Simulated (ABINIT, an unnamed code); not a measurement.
# Excitons of BN (Qingsongite): kernels and approximations, part 3 of 3

Aim: follow the lowest exciton of BN (Qingsongite) as the mesh is refined.

ABINIT 10.8.3 and the unnamed code; PBE and many-body steps on it, plane waves. Known limits of the many-body steps: not at the basis limit; bindings not settled in the k mesh.

So far. Step 9 (Dielectric constant by perturbation theory): The field response gives a mean ε∞ of 4.61, which the model screening below takes as its input. Step 11 (Empty states on the mesh, 12×12×12 mesh, 18 bands): On this mesh the gap is 4.571 eV.

## Step 12: Denser, shifted k mesh (12×12×12)

This step: Bethe-Salpeter equation on PBE with a scissors shift, plane waves, norm-conserving pseudopotentials.

The input, run.abi:

```
acell 3*1.0 Angstrom
rprim 
  -0.000000000000 1.807500000000 1.807500000000
  1.807500000000 0.000000000000 1.807500000000
  1.807500000000 1.807500000000 -0.000000000000
ntypat 2
znucl 5 7
natom 2
typat 1 2
xred 
  0.000000000000 0.000000000000 0.000000000000
  0.250000000000 0.250000000000 0.250000000000
pp_dirpath "pseudos"
pseudos "B.upf, N.upf"
ecut 36
ngkpt 12 12 12
nshiftk 1
shiftk 0.11 0.21 0.31
kptopt 3
chksymbreak 0
istwfk *1
occopt 1
irdwfk 1
optdriver 99
bs_calctype 1
mbpt_sciss 1.473 eV
bs_loband 3
nband 6
bs_exchange_term 1
bs_coulomb_term 21
bs_coupling 0
bs_algorithm 2
bs_freq_mesh 0 16 0.1 eV
zcut 0.15 eV
ecuteps 3
ecutwfn 18
inclvkb 2
mdf_epsinf 4.61
irdden 1
bs_haydock_niter 300
bs_haydock_tol -0.02 0
indata_prefix "in"
outdata_prefix "out"
tmpdata_prefix "tmp"
```

On the command line:

```bash
> OMP_NUM_THREADS=1 mpirun -n 4 abinit run.abi > log
```

Numbers of over 12 decimals in the logs are rounded to 6 here.

Log:

```text
.Version 10.8.3 of ABINIT. v10.8.2 released Aug 2026.

 Symmetries : space group F-4 3 m (#216); Bravais cF (face-center cubic)
[... echo of the input left out ...]
== DATASET  1 ==================================================================
-   mpi_nproc: 4, omp_nthreads: 1 (-1 if OMP is not activated)

--- !DatasetInfo
iteration_state: {dtset: 1, }
dimensions: {natom: 2, nkpt: 1728, mband: 6, nsppol: 1, nspinor: 1, nspden: 1, mpw: 302, }
cutoff_energies: {ecut:  18.0, pawecutdg:  -1.0, }
[...]
0.1000   3.6620   0.0006   3.3704   0.0004   3.7555   0.0006
   0.2000   3.6626   0.0011   3.3708   0.0008   3.7561   0.0012
[...]
0.8000   3.6741   0.0046   3.3788   0.0032   3.7686   0.0050
   0.9000   3.6774   0.0052   3.3811   0.0036   3.7722   0.0057

== END DATASET(S) ==============================================================
================================================================================

 -outvars: echo values of variables after computation  --------
           etotal      0.0000000000E+00
            nband           6
             nkpt        1728
          spgroup         216
 [... the other variables as echoed above ...]

 Calculation completed.
```

This step gave:

- direct gap of the transition levels: 10.35 eV
- transitions in the window: 6912
- Coulomb term of one mesh cell: 0.3249 eV

## Step 13: Empty states on the mesh, 14×14×14 mesh, 18 bands

This step: DFT, PBE, plane waves, norm-conserving pseudopotentials.

The input, run.abi:

```
acell 3*1.0 Angstrom
rprim 
  -0.000000000000 1.807500000000 1.807500000000
  1.807500000000 0.000000000000 1.807500000000
  1.807500000000 1.807500000000 -0.000000000000
ntypat 2
znucl 5 7
natom 2
typat 1 2
xred 
  0.000000000000 0.000000000000 0.000000000000
  0.250000000000 0.250000000000 0.250000000000
pp_dirpath "pseudos"
pseudos "B.upf, N.upf"
ecut 36
ngkpt 14 14 14
nshiftk 1
shiftk 0.11 0.21 0.31
kptopt 3
chksymbreak 0
iscf -2
irdden 1
istwfk *1
nband 18
nbdbuf 4
tolwfr 1e-09
nstep 60
prtvol 0
indata_prefix "in"
outdata_prefix "out"
tmpdata_prefix "tmp"
```

Log:

```text
.Version 10.8.3 of ABINIT. v10.8.2 released Aug 2026.

 Symmetries : space group F-4 3 m (#216); Bravais cF (face-center cubic)
[... echo of the input left out ...]
== DATASET  1 ==================================================================
-   mpi_nproc: 4, omp_nthreads: 1 (-1 if OMP is not activated)

--- !DatasetInfo
iteration_state: {dtset: 1, }
dimensions: {natom: 2, nkpt: 2744, mband: 18, nsppol: 1, nspinor: 1, nspden: 1, mpw: 869, }
cutoff_energies: {ecut:  36.0, pawecutdg:  -1.0, }
[...]
-0.44030    0.30060    0.30123    0.30183    0.62811    0.62913    0.62948    0.68414
   1.21109    1.31023    1.32785    1.34963    1.35681    1.37457    1.61540    2.02952
   2.02955    2.03018
 prteigrs : prtvol=0 or 1, do not print more k-points.

== END DATASET(S) ==============================================================
================================================================================

 -outvars: echo values of variables after computation  --------
            nband          18
             nkpt        2744
          spgroup         216
 [... the other variables as echoed above ...]

 Calculation completed.
```

This step gave:

```
gap                                                           : 4.561 eV
k of the valence top                                          : 0.0079, 0.015, 0.0221
k of the conduction bottom                                    : 0.0079, -0.485, -0.4779
least direct gap                                              : 8.879 eV
k points computed                                             : 2744
lowest point of the top converged band, above the valence top : 29.19 eV
```

On this mesh the gap is 4.561 eV.

## Step 14: Denser, shifted k mesh (14×14×14)

This step: Bethe-Salpeter equation on PBE with a scissors shift, plane waves, norm-conserving pseudopotentials.

run.abi, as its differences from that of step 13:

```diff
@@ -20,10 +20,23 @@
 chksymbreak 0
-iscf -2
+istwfk *1
+occopt 1
+irdwfk 1
+optdriver 99
+bs_calctype 1
+mbpt_sciss 1.473 eV
+bs_loband 3
+nband 6
+bs_exchange_term 1
+bs_coulomb_term 21
+bs_coupling 0
+bs_algorithm 2
+bs_freq_mesh 0 16 0.1 eV
+zcut 0.15 eV
+ecuteps 3
+ecutwfn 18
+inclvkb 2
+mdf_epsinf 4.61
 irdden 1
-istwfk *1
-nband 18
-nbdbuf 4
-tolwfr 1e-09
-nstep 60
-prtvol 0
+bs_haydock_niter 300
+bs_haydock_tol -0.02 0
 indata_prefix "in"
```

Log:

```text
.Version 10.8.3 of ABINIT. v10.8.2 released Aug 2026.

 Symmetries : space group F-4 3 m (#216); Bravais cF (face-center cubic)
[... echo of the input left out ...]
== DATASET  1 ==================================================================
-   mpi_nproc: 4, omp_nthreads: 1 (-1 if OMP is not activated)

--- !DatasetInfo
iteration_state: {dtset: 1, }
dimensions: {natom: 2, nkpt: 2744, mband: 6, nsppol: 1, nspinor: 1, nspden: 1, mpw: 302, }
cutoff_energies: {ecut:  18.0, pawecutdg:  -1.0, }
electrons: {nelect:   8.00000000E+00, charge:   0.00000000E+00, occopt:   1.00000000E+00, tsmear:   1.00000000E-02, }

 Exciton: Calculation of dielectric properties by solving the Bethe-Salpeter equation
 in frequency domain and reciprocal space on a transitions basis set.
 Based on a program developed by L. Reining, V. Olevano, F. Sottile,
 S. Albrecht, and G. Onida. Incorporated in ABINIT by M. Giantomassi.

.Using double precision arithmetic ; gwpc =  8

[... cell and pseudopotentials left out ...]
--------------------------------------------------------------------------------

 ==== K-mesh for the wavefunctions ====
 Number of points in the irreducible wedge :  2744
[... list of points left out ...]
  2649)     1.50714286E-01 -4.85000000E-01 -4.92857143E-
```

Numbers from this step:

```yaml
direct_gap_of_the_transition_levels: 10.35 eV
transitions_in_the_window: 10976
coulomb_term_of_one_mesh_cell: 0.2785 eV
```

## Step 15: Screening cutoff above the file's

run.abi, as its differences from that of step 14:

```diff
@@ -15,6 +15,6 @@
 ecut 36
-ngkpt 14 14 14
+ngkpt 8 8 8
 nshiftk 1
-shiftk 0.11 0.21 0.31
-kptopt 3
+shiftk 0 0 0
+kptopt 1
 chksymbreak 0
@@ -29,14 +29,11 @@
 bs_exchange_term 1
-bs_coulomb_term 21
+bs_coulomb_term 11
 bs_coupling 0
-bs_algorithm 2
-bs_freq_mesh 0 16 0.1 eV
+bs_algorithm 1
+bs_freq_mesh 0 13 0.1 eV
 zcut 0.15 eV
-ecuteps 3
+ecuteps 26.4
 ecutwfn 18
 inclvkb 2
-mdf_epsinf 4.61
-irdden 1
-bs_haydock_niter 300
-bs_haydock_tol -0.02 0
+irdscr 1
 indata_prefix "in"
```

Log:

```text
.Version 10.8.3 of ABINIT. v10.8.2 released Aug 2026.

 Symmetries : space group F-4 3 m (#216); Bravais cF (face-center cubic)
[... echo of the input left out ...]
== DATASET  1 ==================================================================
-   mpi_nproc: 4, omp_nthreads: 1 (-1 if OMP is not activated)

--- !DatasetInfo
iteration_state: {dtset: 1, }
dimensions: {natom: 2, nkpt: 29, mband: 6, nsppol: 1, nspinor: 1, nspden: 1, mpw: 303, }
cutoff_energies: {ecut:  18.0, pawecutdg:  -1.0, }
electrons: {nelect:   8.00000000E+00, charge:   0.00000000E+00, occopt:   1.00000000E+00, tsmear:   1.00000000E-02, }

 Exciton: Calculation of dielectric properties by solving the Bethe-Salpeter equation
 in frequency domain and reciprocal space on a transitions basis set.
 Based on a program developed by L. Reining, V. Olevano, F. Sottile,
 S. Albrecht, and G. Onida. Incorporated in ABINIT by M. Giantomassi.

.Using double precision arithmetic ; gwpc =  8

[... cell and pseudopotentials left out ...]
--------------------------------------------------------------------------------

 ==== K-mesh for the wavefunctions ====
 Number of points in the irreducible wedge :    29
[... list of points left out ...]
 Together with 24 symmetry operations and time-reversal symmetry
 yields   512 points in the full Brillouin Zone.

 ==== Q-mesh for the screening function ====
 Number of points in the irreducible wedge :    29
[... list of points left out ...]
 Together with 24 symmetry operations and time-reversal symmetry
 yields   512 points in the full Brillouin Zone.

 vcoul_init : cutoff-mode = AUXILIARY_FUNCTION
 q-points for optical limit:   1
     1)      0.000010    0.000020    0.000030
 setmesh: FFT mesh size selected  =    15x   15x   15
[...]
average of density, n =  0.100313
 r_s =    1.3351
 omega_plasma =   30.5517 [eV]

. Writing resonant excitonic Hamiltonian on file out_BSR; file size=   0.03 [Gb].
 Direct diagonalization of the resonant excitonic Hamiltonian, Matrix size= 2048
. Using LAPACK sequential version.
 Excitonic eigenvalues in eV up to n=   32
   9.80141   9.80651   9.80939   9.81753  10.19702  10.20316  10.21427  10.21661
  10.21820  10.22220  10.24145  10.24250  10.24348  10.25136  10.25434  10.25737
  10.35359  10.35638  10.35661  10.35980  10.38985  10.39189  10.50571  10.50856
  10.52150  10.52455  10.53506  10.54060  10.54251  10.54310  10.57177  10.57208

 First excitonic eigenvalue=    9.80 [eV]
 Last  excitonic eigenvalue=   21.57 [eV]

 GW  direct gap      10.35  0.00 [eV]
 EXC direct gap       9.80  0.00 [eV]
 EXC binding energy   0.55  0.00 [eV]

 Excitonic eigenvalues up to the GW energy gap [eV]
  1 (  9.80  0.00)
  2 (  9.81  0.00)
  3 (  9.81  0.00)
[...]
15 ( 10.25  0.00)
 16 ( 10.26  0.00)

 Macroscopic dielectric function:
 omega [eV] <KS_RPA_nlf>  <GW_RPA_nlf>  <BSE>
   0.0000   3.6544   0.0000   3.3630   0.0000   3.6235   0.0000
   0.1000   3.6546   0.0006   3.3631   0.0004   3.6237   0.0006
   0.2000   3.6552   0.0011   3.3635   0.0008   3.6242   0.0011
[...]
0.8000   3.6667   0.0046   3.3715   0.0032   3.6353   0.0045
   0.9000   3.6700   0.0052   3.3738   0.0036   3.6385   0.0050

 Writing KS-RPA macroscopic dielectric function without local fields to file: out_RPA_NLF_MDF
 Writing GW-RPA macroscopic dielectric function without local fields to file: out_GW_NLF_MDF
 Writing EXC Macroscopic dielectric function to file: out_EXC_MDF

== END DATASET(S) ==============================================================
================================================================================

 -outvars: echo values of variables after computation  --------
           etotal      0.0000000000E+00
            nband           6
             nkpt          29
          spgroup         216
 [... the other variables as echoed above ...]

 Calculation completed.
```

The run ended normally, though the input holds a fault or crude settings.

The fault put into this input: screening cutoff above the file's.

## Step 16: The runs together

```
                                   run      mesh  transitions  broadening (eV)  direct gap (eV)  lowest state (eV)  binding (eV)  mesh cell's term (eV)  tallest peak (eV)  height
                              excitons     8×8×8         2048             0.15           10.351              9.799         0.552                  0.521              10.20    16.1
            triplet (no exchange term)     8×8×8         2048             0.15           10.351              9.793         0.558                  0.521                  -       -
                   beyond Tamm-Dancoff     8×8×8         2048             0.15           10.351              9.800         0.551                  0.521              10.20    16.0
RPA with local fields (no direct term)     8×8×8         2048             0.15           10.351                  -             -                      -              13.30    14.1
                       model screening     8×8×8         2048             0.15           10.351                  -             -                  0.487              10.30    14.9
     denser, shifted k mesh (12×12×12)  12×12×12         6912             0.15           10.352                  -             -                  0.325              10.50    20.6
     denser, shifted k mesh (14×14×14)  14×14×14        10976             0.15           10.352                  -             -                  0.278              10.50    20.8
```

## Step 17: Results

```yaml
excitons: lowest state 9.799 eV (not settled in the k mesh)
triplet_no_exchange_term: lowest state 9.793 eV (not settled in the k mesh)
beyond_tamm_dancoff: lowest state 9.800 eV (not settled in the k mesh)
rpa_with_local_fields_no_direct_term: tallest peak 13.3 eV
model_screening: tallest peak 10.3 eV
denser_shifted_k_mesh_12x12x12: tallest peak 10.5 eV
denser_shifted_k_mesh_14x14x14: tallest peak 10.5 eV
```

On the 8×8×8 mesh the lowest exciton lies at 9.799 eV, 0.552 eV below the direct gap; one cell of the mesh carries a screened Coulomb term of 0.52 eV, so this binding is not shown settled. The rigid shift leaves the direct gap −0.58 eV from the G0W0 value, so all exciton energies with it are off by about as much; bindings are little touched. Triplet (no exchange term), against «excitons (8×8×8)»: the lowest state moves by −0.006 eV (keys changed: bs_exchange_term and bs_freq_mesh). Triplets are dark. Beyond Tamm-Dancoff, against «excitons (8×8×8)»: the lowest state stays within 0.01 eV (keys changed: bs_coupling and bs_freq_mesh). RPA with local fields (no direct term), against «excitons (8×8×8)»: the tallest peak goes from 10.20 eV to 13.30 eV (keys changed: bs_coulomb_term, bs_algorithm, bs_haydock_niter and bs_haydock_tol). Model screening, against «excitons (8×8×8)»: the tallest peak goes from 10.20 eV to 10.30 eV (keys changed: bs_coulomb_term, bs_algorithm, irdscr, mdf_epsinf, irdden, bs_haydock_niter and bs_haydock_tol). Denser, shifted k mesh (12×12×12), against «model screening (8×8×8)»: the tallest peak goes from 10.30 eV to 10.50 eV (keys changed: ngkpt, shiftk, kptopt and ecuteps). Denser, shifted k mesh (14×14×14), against «denser, shifted k mesh (12×12×12)»: the tallest peak stays (keys changed: ngkpt). For «beyond Tamm-Dancoff» the program prints the energy to 0.01 eV alone, so further digits and smaller shifts mean nothing. A rigid shift treats all transitions alike. In the G0W0 table the openings from the upper filled bands to the empty bands at the same k run from +1.96 to +2.08 eV (median +2.05), where the shift is +1.47 eV, so peaks stand off by such differences. Lines within a few meV of each other can be one level split by numerical noise, or distinct levels. Screening is static and electronic alone, and only transitions inside the band window count.

[Paths, hosts, dates, memory and timing lines, banners, echoed tables and standing remarks are left out of the program output.]

[Logs are printed without paths, hosts, clocks, repeated set-up lines and the standing remarks that a program may print on its own settings, such as how far it seeks lower states.]

[Runs of the session that timed out or met a known fault of the program may be left out.]

[Hosts, paths, dates, database ids (printed as entryN), source tags and the programs' standing remarks are cut or masked in the printed files.]

[G0W0 gaps are taken among the corrected bands and points alone; a level outside them can change the order at an edge.]

[Where the unnamed code stands beside ABINIT at settings called matched, ABINIT's density can come from a denser mesh and the files from another edition; pairs whose starting gaps differed by over 0.03 eV were left out, so agreement reads better than it is.]
